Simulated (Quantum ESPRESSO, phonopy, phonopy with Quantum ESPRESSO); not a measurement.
Entries from a set of simulations; values are calculated unless marked as measured.

## AlAs (F-43m): phonons against volume

It takes space group F-43m (No. 216, cubic). Conventional cell: a = 5.637 Å, b = 5.637 Å, c = 5.637 Å, α = 90.00°, β = 90.00°, γ = 90.00°. Nearest to Al lie 4 As at 2.44 Å. As has 4 Al at 2.44 Å nearest. Farther neighbours are not listed.

```xyz
2
Lattice="0.0000 2.8183 2.8183 2.8183 0.0000 2.8183 2.8183 2.8183 0.0000" Properties=species:S:1:pos:R:3 pbc="T T T"
Al    0.0000    0.0000    0.0000
As    1.4091    1.4091    1.4091
```

- method: DFT LDA, scalar-relativistic, plane waves, GBRV ultrasoft pseudopotentials
- program: Quantum ESPRESSO 7.5, phonopy with Quantum ESPRESSO 4.10.0 / 7.5 and phonopy 4.10.0
- settings of one run: cutoff 30 Ry, 6×6×6 k-mesh, fixed occupations, 3×3×3 supercell, supercell k mesh 2×2×2, displacement 0.02 Å
- notes: The supercell is 9.9 Å across at its narrowest and was not tested against a larger one: only its own wavevectors are exact, and acoustic branches between them, with the entropy at low temperature, can be off.
- volume expansion coefficient at 300 K: 11.49 1e-6/K
- isothermal bulk modulus at 300 K: 72.44 GPa
- C_P at 300 K: 22.05 J/mol-atom/K
- Grüneisen parameter at 300 K: 0.513
- mean mode Grüneisen parameter at 300 K: 0.491

Near room temperature AlAs expands by 11.5 × 10⁻⁶/K in volume by LDA, with C_P = 22.1 J/(mol K) per mole of atoms and B_T = 72.4 GPa. C_P at room temperature is 88 % of the classical 3R an atom, so the stiffest modes are still partly frozen out.

Measured cost of this study's runs, whether or not they are used above (LDA, AlAs, cutoff 30 Ry), on shared hosts:

| program | run | atoms | k-mesh | supercell | hardware | runs | wall time |
| --- | --- | --- | --- | --- | --- | --- | --- |
| Quantum ESPRESSO's pw.x | SCF | 2 | 6×6×6 | – | 8 MPI ranks of Arm Neoverse V1 | 1 | 1.4 s |
| Quantum ESPRESSO's pw.x | cell relaxation | 2 | 8×8×8 | – | 8 MPI ranks of Arm Neoverse V1 | 1 | 4.6 s |
| Quantum ESPRESSO's pw.x | SCF | 2 | 8×8×8 | – | 8 MPI ranks of Arm Neoverse V1 | 6 | 1.4 to 1.7 s each |
| Quantum ESPRESSO's ph.x | phonons by linear response | 2 | 8×8×8 | – | 8 MPI ranks of Arm Neoverse V1 | 6 | 11 to 15 s each |
| Quantum ESPRESSO's pw.x | SCF | 54 in the unit cell | 2×2×2 | 3×3×3 | 4 MPI ranks of Arm Neoverse V1 | 7 | 9 to 13 min each |

Each time is that of one step. Some steps read the files of earlier runs, which need not all be listed here.

[Logs are printed without paths, hosts, clocks, repeated set-up lines and the standing remarks that a program may print on its own settings, such as how far it seeks lower states.]

[Hosts, paths, dates, database ids (printed as entryN), source tags and the programs' standing remarks are cut or masked in the printed files.]

[A step with changed settings may run another functional than the one named; its input shows which.]
